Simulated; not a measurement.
# Na_Si in SiC (F-43m), charge −1, part 2 of 2

How does the lattice of SiC (F-43m) respond to Na_Si at charge −1, and which states lie at the filling edge? The model is a cell of 54 host atoms with 1 Si taken out and 1 Na put in.

Plane-wave PAW DFT, r2SCAN; relaxation and single points of a defect supercell at fixed charge in a uniform background.

So far: The structure; Geometry, r2SCAN.

### 3. Single point

Level of this step: plane-wave PAW DFT, r2SCAN; single point of a charged defect supercell on the structure relaxed with r2SCAN; PAW set soft_1.

This run also reports how far each state near the gap is spread, and the spin density at the nuclei.

File qm1_M2.point/input.yaml:

```yaml
crystal:
  checkpoint: "../qm1_M2.relax.run"
  host: checkpoint
total_charge: -1
basis:
  ecutwfc: 500
  xc_grid: 2
hamiltonian:
  xc: r2scan
  pseudopotentials: { kind: paw, paw: { folder: soft_1 } }
kpoints:
  mp_grid: { grid: [2, 2, 2], shift: [0.5, 0.5, 0.5] }
magnetization:
  spin_polarized: true
  initial_magnetization: 2
  spin_locking: { lock_magnetization: hard }
scf:
  occupations: { method: fermi_dirac, width: 0.01 }
  max_iter: 80
output:
  forces: true
  eigenvalues: true
  charged_corrections:
    epsilon: 7.06
    static_epsilon: 10.43
    defect_position: [0.333333, 0.666667, 0.666667]
  eigenstates: { localisation: true }
  populations: true
  efg: {}
  band_densities: [{ bands: [v1, v1] }, { bands: [c1, c1] }]
  write_density: true
  write_potential: true
  volumetric_format: npy
checkpoint:
  read: "../qm1_M2.relax.run"
  write: "../qm1_M2.point.run"
  compress: false
  write_wavefunctions: false
  write_every: 100000
```

On the command line:

```
$ dft run input.yaml --threads 4 --pin off --max-ram 7536MiB --backend cpu --events-out ev --progress --plain --runs-dir out
```

Numbers of over 12 decimals in the logs are rounded to 6 here.

What it wrote:

```text
[...]
crystal.checkpoint: the structure is that of <dir>, a `relax` run, at its step 5: its result, under r2scan at a charge of -1 e; 54 atoms read, 0 with a starting moment; crystal.structure_sha256 for this input is
[...]
Crystal: 54 atoms, lattice volume = 558.142 Å³
Basis set: ecut = 500 eV, 14163 PW (Γ), exchange–correlation on 144×144×144 points (8 copies of the dense FFT grid, shifted against one another)
Bands: 166, of which v1, the nominal top of the filled ones, is band 111 counted from 1 (110 counted from 0)
Symmetry: 1 space group operations
[...]
k-points: 4 of 8 (time reversal used)
[...]
Stability of the state it starts from, as read at its close in the collinear treatment: not read, because the mixer in use, unlike msr1, does not test its closes by its own steps (another_mixer); its run was given moments
Starting moments: Σ|m| = 2 μB on 54 of 54 sites; this step starts from the density that it was given
[...]
SCF iter   2: F=-24898.227649 eV  HF=-24898.227649 eV  |F-HF|=1.75e-9  |Δ(HF+E_count)|=   2.49e-9  Δρ=7.32e-7 (↑6.71e-7 ↓7.32e-7)  dr2=8.89e-9  dr2_τ=4.98e-11  dr2_m=3.78e-11  M=2.000 μB ∫|m|=2.255 μB  ethr=7.17e-12  ⟨swp⟩=7.5  Hψ=6084  notcnv=0
SCF 1 converged in 2 iterations: F = -24898.227649 eV  dr2 = 8.89e-9
[...]
this state was not tested for a lower state beside it, because the mixer in use, unlike msr1, does not test its closes by its own steps (another_mixer; see scf.mixing.algorithm and scf.lower_state_search)
SCF converged after 2 iterations
Magnetization: 2.0000 μB (112.0000 up, 110.0000 down)
Absolute magnetization: 2.2598 μB (∫|ρ↑−ρ↓|, with the PAW one-centre terms)
[...]
Per-site moments (μB) at R_I (Å): [(-0.000228303, 0.777525), (0.000788122, 0.779352), (-0.000194064, 0.777684), [... 51 left out ...]
Free energy (F): -24898.227649 eV
[...]
Internal energy: -24898.227648 eV  (E = F + TS)
E sigma→0 (E₀):  -24898.227648 eV
Entropy (-TS):   -0.000001 eV (-0.000 meV/atom)
Fermi energy:    10.564916 (↑ 10.685621, ↓ 10.564916) eV
[...]
--- Forces (eV/Å), atoms counted from 1 ---
  atom   1  Si     0.00138278     0.00313726    -0.00103986
  atom   2  C     -0.00040074    -0.00081211    -0.00169373
  [... 15 atoms left out ...]
  atom  18  C     -0.00507588    -0.00050666     0.00593384
  [... 6 atoms left out ...]
  atom  25  Si     0.00492981     0.00665114    -0.00478869
  [... 4 atoms left out ...]
  atom  30  C     -0.00353204    -0.00541931    -0.00049276
  atom  31  Si     0.00020112     0.00098259    -0.00169942
  [... 2 atoms left out ...]
  atom  34  C      0.00019198    -0.00267170    -0.00313446
  atom  35  Na     0.00225457     0.00992132     0.00547374
  atom  36  C     -0.00122113    -0.00298685    -0.00316863
  [... 10 atoms left out ...]
  atom  47  Si    -0.00139731     0.00691725     0.00356053
  [... 3 atoms left out ...]
  atom  51  Si    -0.00266843     0.00403582     0.00628196
  [... 1 atom left out ...]
  atom  53  Si     0.00049414     0.00303070     0.00873891
  [... 1 atom left out ...]
  max |Σ_I F_I| component: 2.72e-3 eV/Å
--- PAW observables at the nuclei: V_zz in 10²¹ V/m², potentials from the cell's mean, atoms counted from 1 ---
  [... 34 lines on atoms farther from the defect left out ...]
  atom  18  C  V_zz =    +0.616671   η = 0.0027   by run symmetry: allowed
            electrostatic potential = -419.172164 V   contact ρ = 866.340346 e/Å³   contact ρ_s (e/Å³): all electrons +0.307825, valence +0.595945
  [... 12 lines on atoms farther from the defect left out ...]
  atom  25  Si V_zz =    -1.703759   η = 0.5367   by run symmetry: allowed
[...]
atom  30  C  V_zz =    +0.594866   η = 0.0023   by run symmetry: allowed
[...]
atom  31  Si V_zz =    -1.782325   η = 0.5683   by run symmetry: allowed
[...]
atom  34  C  V_zz =    +0.598231   η = 0.0021   by run symmetry: allowed
[...]
atom  35  Na V_zz =    -0.173897   η = 0.0568   by run symmetry: allowed
[...]
atom  36  C  V_zz =    +0.425515   η = 0.0028   by run symmetry: allowed
[...]
atom  47  Si V_zz =    -1.702828   η = 0.5357   by run symmetry: allowed
[...]
atom  51  Si V_zz =    -1.702636   η = 0.5356   by run symmetry: allowed
[...]
atom  53  Si V_zz =    -1.790654   η = 0.5554   by run symmetry: allowed
[...]
--- Charged-cell corrections in eV (Makov–Payne, q = -1.000 e, ε = 7.060 of the electrons, 10.430 with the ions) ---
[...]
E_corr1          = +0.357746  (monopole, q²α_M/2εL)
  F Makov-Payne    = n/a  (the rows are of the electrons' constant alone; dft place-levels tells what screens the charge)
[...]
--- Band table (eV; the first three rows and the last of 8) ---
[...]
[... further k-points left out ...]
--- Löwdin populations: 54 sites ---
  site symbol       q [e]    m [muB]
     0     Si      2.9608    -0.0006
     1      C      4.9774     0.0013
  [... 15 atoms left out ...]
    17      C      5.0113     0.4420
  [... 6 atoms left out ...]
    24     Si      2.9586    -0.0182
  [... 4 atoms left out ...]
    29      C      5.0128     0.4380
    30     Si      2.9565    -0.0156
  [... 2 atoms left out ...]
    33      C      5.0127     0.4387
    34     Na      8.2797    -0.0091
    35      C      5.0261     0.4052
  [... 10 atoms left out ...]
    46     Si      2.9586    -0.0182
  [... 3 atoms left out ...]
    50     Si      2.9586    -0.0182
  [... 1 atom left out ...]
    52     Si      2.9566    -0.0156
  [... 1 atom left out ...]
  spilling = 0.010102 (of n_electrons = 222.000000)
--- Band densities, each state counted as filled ---
  window                                       electrons  max residual (eV)  cut levels
  bands: [v1, v1]                    1.000000 + 1.000000             2.4e-5           1
  bands: [c1, c1]                    1.000000 + 1.000000             4.1e-5           1
```

Elapsed: 45 s, on 4 threads of Arm Neoverse V2, shared host; peak memory 2.8 GiB; 2.9 min of CPU time.

From eigenstates.tsv, first k-point; energies on the run's zero. The participation number counts the atoms that a state is spread over, of 54; bands count from 0.

```csv
spin,band,energy (eV),occupation,participation,largest share on,share
down,104,8.427,1.00,33.4,C20,0.06
down,105,8.545,1.00,34.8,C32,0.05
down,106,8.545,1.00,34.8,C54,0.06
down,107,8.973,1.00,36.7,C48,0.04
down,108,8.973,1.00,36.7,C26,0.04
down,109,10.449,1.00,5.2,C36,0.41
down,110,10.861,0.00,5.9,C30,0.30
down,111,10.867,0.00,5.8,C18,0.37
down,112,12.186,0.00,48.0,Si41,0.03
down,113,12.190,0.00,48.2,Si9,0.03
down,114,12.190,0.00,48.2,Si9,0.03
up,106,8.477,1.00,35.2,C28,0.05
up,107,8.903,1.00,35.0,C10,0.05
up,108,8.903,1.00,35.0,C10,0.05
up,109,9.524,1.00,5.4,C36,0.40
up,110,9.831,1.00,6.9,C18,0.33
up,111,9.832,1.00,6.9,C30,0.26
up,112,12.139,0.00,48.5,Si19,0.03
up,113,12.178,0.00,48.1,Si9,0.03
up,114,12.178,0.00,48.1,Si9,0.03
up,115,12.930,0.00,43.8,Si17,0.04
up,116,12.936,0.00,44.8,Si19,0.04
```

Under r2SCAN at the first k-point of a 2×2×2 shifted mesh, the highest filled state is spin down, spread over 5 of 54 atoms, and the lowest empty one, 0.41 eV above it, is spin down, spread over 6 of 54 atoms.

Valence electrons by atom (Löwdin), nearest atoms first, with the excess over far atoms of the same element, which can also hold differences between inequivalent host sites (the log counts sites from 0):

```csv
atom,distance from the centre (Å),electrons,excess
Na35,0.01,8.280,-
C30,2.15,5.013,0.038
C34,2.16,5.013,0.038
C36,2.16,5.026,0.052
C18,2.16,5.011,0.037
Si47,3.08,2.959,-0.001
Si53,3.08,2.957,-0.003
Si51,3.08,2.959,-0.001
```

The largest moments in the atoms' spheres: C18 0.23, C34 0.23, C30 0.23, C36 0.21, C50 0.05, C42 0.05 μB.

Isotropic hyperfine couplings from the contact spin densities (Fermi contact term with core polarisation, no dipolar part), the largest:

```csv
atom,isotope,distance from the centre (Å),contact spin density (e/Å³),A (MHz)
C18,13C,2.16,0.308,25.6
C34,13C,2.16,0.306,25.5
C30,13C,2.15,0.305,25.4
C36,13C,2.16,0.263,21.9
Si13,29Si,3.09,-0.162,10.7
Si5,29Si,3.09,-0.162,10.7
Si21,29Si,3.09,-0.161,10.6
Si25,29Si,3.08,-0.161,10.6
Si51,29Si,3.08,-0.161,10.6
Si47,29Si,3.08,-0.160,10.6
```

Spin density in the ac plane at fractional y = 0.667, through the centre, with atoms of Si and Na within 0.45 Å of it.

Ten even steps from '_' (-0.005 e/Å³) to '@' (0.085 e/Å³), each cell a mean:
```
____________________________________________________
____________________________________________________
______..________..______....____________________....
..__::--::..____..::::__......__________________....
..__==##++::____..--**++..__..______..........____..
____==@@%%--..____::**@@**..________............____
____::++**==....--..::++**--________............____
______::--::..::##++..::--::..________....____....__
________....____--++::__....________________________
__________________....______________________________
________________..::::::..__________________________
________________..==****==..________________________
________________..--##@@##--..______________________
__________________..--**++::________________________
________________________..__________________________
________________________....________________________
________________________......______________________
__________________..________________....____________
__________________......____________......__________
____________________..::..__________..::..__________
____________________......__________......__________
__________________......__________________......____
__________________....::..________________..::....__
______________________....________________......____
```
Columns run along a (9.2 Å), rows up along c (9.2 Å). Atoms in or near the plane, at fractional coordinates: Si at (0.00, 0.00), Si at (0.00, 0.33), Si at (0.00, 0.67), Si at (0.33, 0.00), Si at (0.33, 0.33), Na at (0.33, 0.67), Si at (0.67, 0.00), Si at (0.67, 0.33), Si at (0.67, 0.67).

Valence density in the ac plane at fractional y = 0.667, through the centre, with atoms of Si and Na within 0.45 Å of it. It is the smooth field of the valence electrons, not physical close to the nuclei.

Ten steps, logarithmic in the rise over the least value, from '_' (0 e/Å³) to '@' (18 e/Å³), each cell a mean:
```
....................................................
::::::..______....::::::..____....::::::....____..::
::--::..________..::----::..____..::----::..____..::
::----::..______..::------::..__..::------::..__....
::----::..________..::------::....::--------::....::
::------::....--::....::------::..::----------::::::
::----::....--##%%**::..::::--::....::----------::..
__..::::..__::##@@@@++......::::..__..::::::::::::..
..........____++%%@@##::____........................
::::::..______..--++++::________..::::::....____....
::--::::..________......________..::----::..______..
::----::::..______........______..::------::..____..
::--------::......::::::::::......::--------::......
::----------::....::--------::::..::----------::::..
::----------::....::----------::....::----------::..
__::::::::::::..__..::--::::::::..__..::::::::::::..
......................::::..::::....................
::::::..______..::::::::....__....::::::....____....
::--::::..____..::::--::..______..::----::..______..
::------::..____..::----::..____..::------::..____..
::--------::......::------::......::--------::......
::----------::..::::--------::::..::----------::::..
::----------::....::----------::....::----------::..
__..::::::::::..__..::::::::::::..__..::::::::::::..
```
Columns run along a (9.2 Å), rows up along c (9.2 Å). Atoms in or near the plane, at fractional coordinates: Si at (0.00, 0.00), Si at (0.00, 0.33), Si at (0.00, 0.67), Si at (0.33, 0.00), Si at (0.33, 0.33), Na at (0.33, 0.67), Si at (0.67, 0.00), Si at (0.67, 0.33), Si at (0.67, 0.67).

Electrostatic potential energy in the ac plane at fractional y = 0.667, through the centre, with atoms of Si and Na within 0.45 Å of it. With pseudopotentials it is smooth inside the atoms' cores, unlike the true potential.

Values in eV, 13 rows by 16 columns, each cell a mean:
```
-18 -16   7  10  -5 -16 -21   1  10   2 -16 -21  -8   9   7 -12
  2   2   9  11  11   6   1   6  11  11   7   0   4  10  11   9
  5   3  10  11   9  10   9   3   7   4   4   5  -3   6   5   3
-15   2  10   9 -15 -17   3   9   6 -16 -18 -11   2   5  -7 -21
-13 -15   8  11  -6 -26 -17   9  10  -5 -15 -19  -6   9   3 -17
 -8  -5   8  11  11   4   2  10  11  10   1  -9   0   9  11   5
  8   1   7   9   8  10  10  10  11   8   9   6   1   8   8   8
 -8   0   1   2 -16 -12   2   3   5 -11 -16  -3  -1   3  -4 -18
-11 -11   8   5 -18  -8 -17   4   8 -11 -11 -17  -2   9  -2 -18
-17 -13   7  10   2 -14 -18   2  11   7  -9 -18  -5   9   9  -4
  7   3   8  10  10   9   4   6  10  10   9   5   4  10  10  10
  1  -2   0   4  -7  -3   1  -3   5  -4  -6   2  -4   4   1  -8
-14  -4   7   3 -21 -12 -12   5   6 -16 -14 -16   2   7  -6 -19
```
Columns run along a (9.2 Å; values clipped at the 3rd and 97th percentile), rows up along c (9.2 Å). Atoms in or near the plane, at fractional coordinates: Si at (0.00, 0.00), Si at (0.00, 0.33), Si at (0.00, 0.67), Si at (0.33, 0.00), Si at (0.33, 0.33), Na at (0.33, 0.67), Si at (0.67, 0.00), Si at (0.67, 0.33), Si at (0.67, 0.67).

From the caveats of place-levels on the r2SCAN run of this state at a 2×2×2 shifted mesh, each cut to its opening words:

- charge −1 (2 μB): it parts from the run at its places by a charge that spreads by about 1.5 Å along one vector (1.3 Å or more is wide), by its potential at epsilon 7.06, taken [...]
- charge −1 (2 μB): its alignment with the host at atomic sites is doubtful: the mean over the far sites moves by +0.1844 eV from their farther parts to their nearer, more than [...]
- charge −1 (2 μB): flagged: stability check not made

### 4. What came out

```yaml
charge: −1
total_moment: 2.00 μB, locked in the input
energy_gained_in_the_first_finished_relaxation_of_this_state_as_set_up: 4.93 eV, from the randomly displaced start
largest_displacement_from_the_ideal_sites: 0.27 Å
neighbours_of_na35: C 2.16, C 2.16, C 2.16, C 2.16, Si 3.08, Si 3.08, Si 3.08, Si 3.08, Si 3.08, Si 3.08, Si 3.08, Si 3.09, Si 3.09, Si 3.09 Å
correction_by_place_levels_image_charge_and_alignment_r2scan: 0.36 eV
move_of_na35_off_its_site: 0.00 Å
highest_filled_state_at_the_first_k_point: spin down, spread over 5 of 54 atoms
lowest_empty_state_at_the_first_k_point: 0.41 eV above it, spin down, spread over 6 of 54 atoms
largest_moment_in_an_atom_s_sphere: 0.23 μB on C18; 3 others come within a tenth of that
largest_contact_hyperfine_coupling: 26 MHz (13C, C18)
```

At charge −1 the cell relaxes by 4.93 eV from its start (a figure that depends in part on that start) in its first finished relaxation; after the last one (r2SCAN) atoms stand up to 0.27 Å from the ideal sites; at the first k-point the highest filled state is spread over 5 of 54 atoms and the lowest empty one lies 0.41 eV above it. place-levels (r2SCAN) holds charge −1 at 2 μB (lowest) and 0 μB (0.46 eV over the lowest), and puts (0/−1) at 1.15 eV and (−1/−2) at 1.78 eV (with band filling) above the valence top, with a gap of 1.71 eV. The energy fell by 4.925 eV from the randomly displaced start; against the sites as typed, C36 ends farthest off, by 0.27 Å, once the mean shift is taken out. Against a neutral run at the same places, place-levels reads the difference in charge as wide (1.53 Å where it is widest against the cell, wide from 1.31 Å); the carrier so read can be that of either run. Keep in mind: r2SCAN makes the gap too small and tends to spread out bound carriers.

[Logs are printed without paths, hosts, clocks, repeated set-up lines and the standing remarks that a program may print on its own settings, such as how far it seeks lower states.]

[Hosts, paths, dates, database ids (printed as entryN), source tags and the programs' standing remarks are cut or masked in the printed files.]

[A defect's name tells the site on which it was built; relaxed atoms can leave that site.]

[For some hosts the program warned that the k-mesh of the response run may be too coarse for force constants and the static dielectric constant; such warnings are not shown here.]
